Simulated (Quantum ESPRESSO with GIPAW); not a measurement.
**Solid-state NMR of BaZnCO3F2 by GIPAW**

Wanted: NMR shieldings for each site of BaZnCO3F2.

Main program and level: Quantum ESPRESSO with GIPAW 8.0dev (patched build); DFT, PBEsol, plane-wave PAW (pslibrary 1.0.0 recipes), scalar-relativistic, GIPAW; a patched development version of the program.

### 1. The starting structure

Symmetry: P6_3/m, No. 176, hexagonal system. The conventional cell has a = 4.852 Å, b = 4.852 Å, c = 9.854 Å, α = 90.00°, β = 90.00°, γ = 120.00°. Ba has 6 F at 2.84 Å and 6 O at 2.96 Å nearest. Nearest to Zn lie 3 O at 2.01 Å and 2 F at 2.02 Å. Nearest to F lie 1 Zn at 2.02 Å and 3 Ba at 2.84 Å. O has 1 C at 1.29 Å and 2 Zn at 2.01 to 2.85 Å and 2 Ba at 2.96 Å nearest. Nearest to C lie 3 O at 1.29 Å. Farther neighbours and most contacts between anions are not listed.

Coordinates:

```cif
data_structure
_symmetry_space_group_name_H-M 'P6_3/m'
_symmetry_Int_Tables_number 176
_cell_length_a 4.8523
_cell_length_b 4.8523
_cell_length_c 9.8540
_cell_angle_alpha 90.000
_cell_angle_beta 90.000
_cell_angle_gamma 120.000
_cell_volume 200.93
loop_
_atom_site_label
_atom_site_type_symbol
_atom_site_symmetry_multiplicity
_atom_site_Wyckoff_symbol
_atom_site_fract_x
_atom_site_fract_y
_atom_site_fract_z
_atom_site_occupancy
Ba1 Ba 2 b 0.00000 0.00000 0.50000 1
Zn1 Zn 2 c 0.66667 0.33333 0.75000 1
F1 F 4 f 0.33333 0.66667 0.45502 1
O1 O 6 h 0.27518 0.89879 0.75000 1
C1 C 2 d 0.33333 0.66667 0.75000 1
```

The cell is an entry of the Crystallography Open Database; it need not be the form that is stable at ambient conditions.

This structure had its atoms relaxed beforehand (DFT, PBEsol, plane-wave PAW (pslibrary 1.0.0 recipes), Quantum ESPRESSO with GIPAW), starting from the database entry, since shieldings follow bond lengths closely.

### 2. Ground state

First the ground state. The response equations take the occupied wavefunctions as exact, so conv_thr is set much tighter than for an energy. No empty states are asked for: the response is solved without them. The mesh has a spacing of 0.38 Å⁻¹ at most. The PAW files were made with ld1.x from the pslibrary 1.0.0 recipes, with GIPAW reconstruction switched on (the recipe of F slightly mended, as the packaged one fails to give a sound file).

File scf.in:

```
&control
  calculation = 'scf'
  prefix = 'x'
  outdir = './tmp/'
  pseudo_dir = './'
/
&system
  ibrav = 0
  nat = 16
  ntyp = 5
  ecutwfc = 55
  ecutrho = 330
  nbnd = 58
/
&electrons
  conv_thr = 1.0d-10
  mixing_beta = 0.7
  electron_maxstep = 100
/
ATOMIC_SPECIES
  Ba 137.327 Ba.pbesol-spn-kjpaw_psl.1.0.0-gipaw.UPF
  Zn 65.380 Zn.pbesol-dn-kjpaw_psl.1.0.0-gipaw.UPF
  F 18.998 F.pbesol-n-kjpaw_psl.1.0.0-gipaw.UPF
  O 15.999 O.pbesol-n-kjpaw_psl.1.0.0-gipaw.UPF
  C 12.011 C.pbesol-n-kjpaw_psl.1.0.0-gipaw.UPF
CELL_PARAMETERS angstrom
  4.85230000 0.00000000 0.00000000
  -2.42615000 4.20221507 0.00000000
  0.00000000 0.00000000 9.85400000
ATOMIC_POSITIONS crystal
  Ba -0.00000000 -0.00000000 0.50000000
  Ba -0.00000000 -0.00000000 0.00000000
  Zn 0.66666667 0.33333333 0.75000000
  Zn 0.33333333 0.66666667 0.25000000
  F 0.33333333 0.66666667 0.45501847
  F 0.66666667 0.33333333 0.95501847
  F 0.66666667 0.33333333 0.54498153
  F 0.33333333 0.66666667 0.04498153
  O 0.27517970 0.89879350 0.75000000
  O 0.89879350 0.62361380 0.25000000
  O 0.62361380 0.72482030 0.75000000
  O 0.72482030 0.10120650 0.25000000
  O 0.10120650 0.37638620 0.75000000
  O 0.37638620 0.27517970 0.25000000
  C 0.33333333 0.66666667 0.75000000
  C 0.66666667 0.33333333 0.25000000
K_POINTS automatic
  4 4 2 0 0 0
```

On the command line:

```console
$ mpirun -np 4 pw.x -nk 4 -in scf.in > scf.out
```

What it wrote:

```text
[...]
as large as its charge; the limit is 4.5
     Functions over the limit replaced by smooth ones with the moment of the charge, as mend_augmentation asks: 4
     This moves results (see INPUT_PW). Waves and levels in the save fit builds from 8.0dev_s219 on
     using ibrav=0 with symmetry is DISCOURAGED, use correct ibrav instead

     bravais-lattice index     =            0
     lattice parameter (alat)  =       9.1695  a.u.
     unit-cell volume          =    1355.9232 (a.u.)^3
     number of atoms/cell      =           16
     number of atomic types    =            5
     number of electrons       =       116.00
     number of Kohn-Sham states=           58
     kinetic-energy cutoff     =      55.0000  Ry
     charge density cutoff     =     330.0000  Ry
     scf convergence threshold =      1.0E-10
     mixing beta               =       0.7000
     number of iterations used =            8  plain     mixing
     Exchange-correlation= SLA-PW-PSX-PSC
                           (   1   4  10   8   0   0   0)
[...]
Ba               10.00   137.32700     Ba( 1.00)
     Zn               12.00    65.38000     Zn( 1.00)
     F                 7.00    18.99800     F ( 1.00)
     O                 6.00    15.99900     O ( 1.00)
     C                 4.00    12.01100     C ( 1.00)

     12 Sym. Ops., with inversion, found ( 6 have fractional translation)
[...]
number of k points=     8
[...]
Dense  grid:   137249 G-vectors     FFT dimensions: (  54,  54, 108)

     Smooth grid:    74691 G-vectors     FFT dimensions: (  45,  45,  90)

     Check: negative core charge=   -0.000004

     Initial potential from superposition of free atoms

     starting charge     115.9616, renormalised to     116.0000
     Starting wfcs are   76 randomized atomic wfcs

     Self-consistent Calculation

     iteration #  1     ecut=    55.00 Ry     beta= 0.70
     Davidson diagonalization with overlap
     ethr =  1.00E-02,  avg # of iterations =  2.0

     total energy              =   -1859.41893228 Ry
     estimated scf accuracy    <       2.31985114 Ry

     iteration #  2     ecut=    55.00 Ry     beta= 0.70
     Davidson diagonalization with overlap
     ethr =  2.00E-03,  avg # of iterations =  6.5

     total energy              =   -1860.49489774 Ry
     estimated scf accuracy    <       2.43836501 Ry

     iteration #  3     ecut=    55.00 Ry     beta= 0.70
     Davidson diagonalization with overlap
     ethr =  2.00E-03,  avg # of iterations =  2.0

     total energy              =   -1860.67565968 Ry
     estimated scf accuracy    <       0.36721590 Ry

[...]
total energy              =   -1860.87626003 Ry
[...]
iteration # 20     ecut=    55.00 Ry     beta= 0.70
     Davidson diagonalization with overlap
     ethr =  7.44E-13,  avg # of iterations =  6.9

     total energy              =   -1860.87626003 Ry
     estimated scf accuracy    <          2.1E-10 Ry

     iteration # 21     ecut=    55.00 Ry     beta= 0.70
     Davidson diagonalization with overlap
     ethr =  1.81E-13,  avg # of iterations =  4.8

     End of self-consistent calculation
     [one-electron energies left out]

!    total energy              =   -1860.87626003 Ry
     total all-electron energy =    -41558.398607 Ry
     estimated scf accuracy    <          3.7E-11 Ry

     The total energy is the sum of the following terms:
     one-electron contribution =    -336.42460745 Ry
     hartree contribution      =     261.66666988 Ry
     xc contribution           =    -225.38002303 Ry
     ewald contribution        =    -527.72194185 Ry
     one-center paw contrib.   =   -1033.01635757 Ry

     convergence has been achieved in  21 iterations
[...]
JOB DONE.
```

It took 1.9 min on 4 MPI ranks of Arm Neoverse V1, shared host; peak memory 1.3 GiB; 7.6 min of CPU time.

It converged in 21 cycles to an estimated accuracy of 4e-11 Ry, on 8 irreducible k-points.

(Continued in part 2 of 2.)

[Banner, clock, file and message-heading lines were taken out of the pw.x and gipaw.x logs.]

[Logs are printed without paths, hosts, clocks, repeated set-up lines and the standing remarks that a program may print on its own settings, such as how far it seeks lower states.]

[Hosts, paths, dates, database ids (printed as entryN), source tags and the programs' standing remarks are cut or masked in the printed files.]

[Where no reference line passes its bar on scatter, no shift is given, so a measured shift of this compound may stand uncompared.]
